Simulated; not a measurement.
# Magnetic state of KCo2Se2 from several starts, part 2 of 2

Aim: find out whether KCo2Se2 carries moments, and which collinear order costs least.

Plane-wave spin-polarised DFT; first run at PBEsol with U = 3.5 eV on Co d; each input names its own settings.

So far, largest site moment (μB): step 3 (run 2 (antiferro +−)) 1.83; step 4 (order 3, typed as antiferro q=(0,0,1/2) +−+−) 1.80.

**5. Start 4: antiferro q=(0,1/2,0) +−+−**

Level of this step: PBEsol with U = 3.5 eV on Co d; plane-wave spin-polarised DFT, collinear, default PAW files, self-consistent single point.

The density is converged from the given moments; the state reached depends on that start.

To compare like with like, the orbital state of the lowest run so far is carried over.

The cell is doubled to 10 atoms to hold this order.

This run holds the same structure in another cell (b 7.217 → 14.434 Å, c 14.434 → 7.217 Å).

input.yaml reads:

```yaml
crystal:
  lattice:
    - [-1.948806, 1.948806, 6.67027]
    - [3.897612, -3.897612, 13.34054]
    - [1.948806, 1.948806, -6.67027]
  atoms:
    - { symbol: K, position: [0.0, 0.0, 0.0] }
    - { symbol: K, position: [0.0, 0.5, 0.0] }
    - { symbol: Co, position: [0.25, 0.375, 0.5], spin: 3.0 }
    - { symbol: Co, position: [0.25, 0.875, 0.5], spin: -3.0 }
    - { symbol: Co, position: [0.75, 0.125, 0.5], spin: 3.0 }
    - { symbol: Co, position: [0.75, 0.625, 0.5], spin: -3.0 }
    - { symbol: Se, position: [0.349074, 0.174537, 0.0] }
    - { symbol: Se, position: [0.349074, 0.674537, 0.0] }
    - { symbol: Se, position: [0.650926, 0.325463, 0.0] }
    - { symbol: Se, position: [0.650926, 0.825463, 0.0] }
magnetization:
  spin_polarized: true
kpoints:
  mp_grid: { grid: [8, 4, 8] }
hamiltonian:
  xc: pbesol
  hubbard:
    occupation_matrices:
      a1_more:
        matrix:
          - [0.9776, 0.0, 0.0, -0.0039, 0.0024]
          - [0.0, 0.9509, -0.0019, 0.0, 0.0]
          - [0.0, -0.0019, 0.9741, 0.0, 0.0]
          - [-0.0039, 0.0, 0.0, 0.9754, 0.0058]
          - [0.0024, 0.0, 0.0, 0.0058, 0.9721]
      a1_less:
        matrix:
          - [0.8742, 0.0, 0.0, 0.2186, 0.0941]
          - [0.0, 0.738, 0.1213, 0.0, 0.0]
          - [0.0, 0.1213, 0.188, 0.0, 0.0]
          - [0.2186, 0.0, 0.0, 0.3725, -0.2783]
          - [0.0941, 0.0, 0.0, -0.2783, 0.8172]
      a2_more:
        matrix:
          - [0.9776, 0.0, 0.0, -0.0039, 0.0024]
          - [0.0, 0.9509, -0.0019, 0.0, 0.0]
          - [0.0, -0.0019, 0.9741, 0.0, 0.0]
          - [-0.0039, 0.0, 0.0, 0.9754, 0.0058]
          - [0.0024, 0.0, 0.0, 0.0058, 0.9721]
      a2_less:
        matrix:
          - [0.8742, 0.0, 0.0, 0.2186, 0.0941]
          - [0.0, 0.738, 0.1213, 0.0, 0.0]
          - [0.0, 0.1213, 0.188, 0.0, 0.0]
          - [0.2186, 0.0, 0.0, 0.3725, -0.2783]
          - [0.0941, 0.0, 0.0, -0.2783, 0.8172]
    sites:
      - { site: 2, l: d, u_eff: 3.5, starting_ns: [{ spin: up, occupation_matrix: a1_more }, { spin: down, occupation_matrix: a1_less }] }
      - { site: 3, l: d, u_eff: 3.5, starting_ns: [{ spin: up, occupation_matrix: a1_less }, { spin: down, occupation_matrix: a1_more }] }
      - { site: 4, l: d, u_eff: 3.5, starting_ns: [{ spin: up, occupation_matrix: a2_more }, { spin: down, occupation_matrix: a2_less }] }
      - { site: 5, l: d, u_eff: 3.5, starting_ns: [{ spin: up, occupation_matrix: a2_less }, { spin: down, occupation_matrix: a2_more }] }
    projectors: ortho-atomic
scf:
  occupations: { method: fermi_dirac, width: 0.05 }
  lower_state_search: "off"
checkpoint:
  write: ground.run
  compress: false
  write_wavefunctions: false
  write_every: 100000
```

Started as:

```console
> dft run input.yaml --threads 8 --pin off --max-ram 15360MiB --backend cpu --events-out ev --progress --plain --runs-dir out
```

Numbers of over 12 decimals in the logs are rounded to 6 here.

What it wrote:

```text
[...]
Crystal: 10 atoms, lattice volume = 202.661 Å³
Basis set: ecut = 420 eV, 3949 PW (Γ), FFT grids on a1+a3, a2+2a3, a3
Bands: 98, of which v1, the nominal top of the filled ones, is band 75 counted from 1 (74 counted from 0)
Symmetry: 2 space group operations
k-points: 132 of 256
[...]
Starting moments: Σ|m| = 12 μB on 4 of 10 sites
[...]
Free energy (F): -45097.452856 eV
[...]
Internal energy: -45097.431580 eV  (E = F + TS)
E sigma→0 (E₀):  -45097.442218 eV
Entropy (-TS):   -0.021276 eV (-2.128 meV/atom)
Fermi energy:    10.085509 eV
[...]
--- Specified on-site occupations, and those of the state reported ---
  electrons in the specified blocks: 31.3600 specified, 31.2912 found
[...]
Occupation matrices written to <dir>
[key lines of the parts left out:]
SCF converged after 41 iterations
Magnetization: 0.0000 μB (75.0000 up, 75.0000 down)
```

Wall time 73 s (8 threads of Arm Neoverse V2, shared host); peak memory 3.8 GiB; 9.6 min of CPU time.

The program warns that the typed orbital occupations were not kept in this run.

The run ends antiferromagnetic, with moments up to 1.87 μB.

**6. Start 5: antiferro +−**

A self-consistent run from these starting moments shows which magnetic state they lead to.

An open shell under U can end in several orbital states, so this order is run again from the occupation matrices of the lowest run so far.

input.yaml reads:

```yaml
crystal:
  lattice:
    - [-1.948806, 1.948806, 6.67027]
    - [1.948806, -1.948806, 6.67027]
    - [1.948806, 1.948806, -6.67027]
  atoms:
    - { symbol: K, position: [0.0, 0.0, 0.0] }
    - { symbol: Co, position: [0.25, 0.75, 0.5], spin: 3.0 }
    - { symbol: Co, position: [0.75, 0.25, 0.5], spin: -3.0 }
    - { symbol: Se, position: [0.349074, 0.349074, 0.0] }
    - { symbol: Se, position: [0.650926, 0.650926, 0.0] }
magnetization:
  spin_polarized: true
kpoints:
  mp_grid: { grid: [8, 8, 8] }
hamiltonian:
  xc: pbesol
  hubbard:
    occupation_matrices:
      a1_more:
        matrix:
          - [0.9776, 0.0, 0.0, -0.0039, 0.0024]
          - [0.0, 0.9509, -0.0019, 0.0, 0.0]
          - [0.0, -0.0019, 0.9741, 0.0, 0.0]
          - [-0.0039, 0.0, 0.0, 0.9754, 0.0058]
          - [0.0024, 0.0, 0.0, 0.0058, 0.9721]
      a1_less:
        matrix:
          - [0.8742, 0.0, 0.0, 0.2186, 0.0941]
          - [0.0, 0.738, 0.1213, 0.0, 0.0]
          - [0.0, 0.1213, 0.188, 0.0, 0.0]
          - [0.2186, 0.0, 0.0, 0.3725, -0.2783]
          - [0.0941, 0.0, 0.0, -0.2783, 0.8172]
      a2_more:
        matrix:
          - [0.9776, 0.0, 0.0, -0.0039, 0.0024]
          - [0.0, 0.9509, -0.0019, 0.0, 0.0]
          - [0.0, -0.0019, 0.9741, 0.0, 0.0]
          - [-0.0039, 0.0, 0.0, 0.9754, 0.0058]
          - [0.0024, 0.0, 0.0, 0.0058, 0.9721]
      a2_less:
        matrix:
          - [0.8742, 0.0, 0.0, 0.2186, 0.0941]
          - [0.0, 0.738, 0.1213, 0.0, 0.0]
          - [0.0, 0.1213, 0.188, 0.0, 0.0]
          - [0.2186, 0.0, 0.0, 0.3725, -0.2783]
          - [0.0941, 0.0, 0.0, -0.2783, 0.8172]
    sites:
      - { site: 1, l: d, u_eff: 3.5, starting_ns: [{ spin: up, occupation_matrix: a1_more }, { spin: down, occupation_matrix: a1_less }] }
      - { site: 2, l: d, u_eff: 3.5, starting_ns: [{ spin: up, occupation_matrix: a2_less }, { spin: down, occupation_matrix: a2_more }] }
    projectors: ortho-atomic
scf:
  occupations: { method: fermi_dirac, width: 0.05 }
  lower_state_search: "off"
checkpoint:
  write: ground.run
  compress: false
  write_wavefunctions: false
  write_every: 100000
```

What it wrote:

```text
[...]
Crystal: 5 atoms, lattice volume = 101.331 Å³
Basis set: ecut = 420 eV, 1971 PW (Γ), FFT grids on a1+a3, a2+a3, a3
Bands: 49, of which v1, the nominal top of the filled ones, is band 38 counted from 1 (37 counted from 0)
Symmetry: 2 space group operations
k-points: 150 of 512 (time reversal used)
[...]
Free energy (F): -22548.761908 eV
[...]
Internal energy: -22548.749592 eV  (E = F + TS)
E sigma→0 (E₀):  -22548.755750 eV
Entropy (-TS):   -0.012316 eV (-2.463 meV/atom)
Fermi energy:    10.104964 eV
[...]
--- Specified on-site occupations, and those of the state reported ---
  electrons in the specified blocks: 15.6800 specified, 15.6725 found
[...]
Occupation matrices written to <dir>
[key lines of the parts left out:]
SCF converged after 38 iterations
Magnetization: -0.0000 μB (37.5000 up, 37.5000 down)
```

Run time: 71 s. Hardware: 8 threads; peak memory 1.4 GiB.

The program warns that the typed orbital occupations were not kept in this run.

The run ends antiferromagnetic, with moments up to 1.83 μB.

It ends on the same state as the earlier run of this order.

**7. Energies of the orders**

Lowest of the starts tried; no proof of the ground state. Ranking, by row:

```csv
typed order,final state,order kept,energy over the lowest (meV an atom),energy (meV a magnetic atom),largest moment (μB),net moment (μB a cell),atoms
"antiferro q=(0,0,1/2) +-+-",antiferromagnetic,yes,0,0,1.805,0,10
antiferro +-,antiferromagnetic,yes,8.286,20.71,1.827,0,5
"antiferro q=(0,1/2,0) +-+-",antiferromagnetic,yes,15.38,38.46,1.875,0,10
```

**8. What came out**

```yaml
lowest_state_found: antiferromagnetic (typed antiferro q=(0,0,1/2) +−+−)
largest_site_moment_in_that_state: 1.80 μB
net_moment_a_cell_in_that_state: 0 μB
next_state: antiferromagnetic, 20.7 meV a magnetic atom higher
```

**Reading.** Of the runs that finished, the antiferromagnetic state from the start «antiferro q=(0,0,1/2) +−+−» lies lowest, with moments up to 1.80 μB, 21 meV a magnetic atom below the next, another antiferromagnetic state. The moments on Co change by no more than 4 % between the orders, so they keep their size. Some runs did not keep the orbital occupations they were started from; how far that moves their energies was not tested. Not in the ranking, since the run did not finish: «ferro ++».

To bear in mind: Only free energies at a smearing of 0.05 eV are compared; with states at the Fermi level the differences shift at zero width. Only the starts of this study were tried; further patterns, canted and longer-period orders are not in the ranking. The cell is a computed entry of a database, at its computed volume; whether it is the phase that this substance takes at low temperature was not checked, so the results belong to this structure alone. The program's own search for lower states was off in the run that this rests on. This state has no gap, for one spin at least. Whether the real crystal is a metal was not checked: correlation or a distortion that this level or cell lacks can open a gap in such compounds, and a U can create order in a metal.

[Logs and program files are shortened in this print: banners, set-up blocks, solver, clock and traceback lines can be left out without a mark of their own.]

[Logs are printed without paths, hosts, clocks, repeated set-up lines and the standing remarks that a program may print on its own settings, such as how far it seeks lower states.]

[Hosts, paths, dates, database ids (printed as entryN), source tags and the programs' standing remarks are cut or masked in the printed files.]

[Where a cell is said to come from a database of computed structures, the database is the Materials Project.]
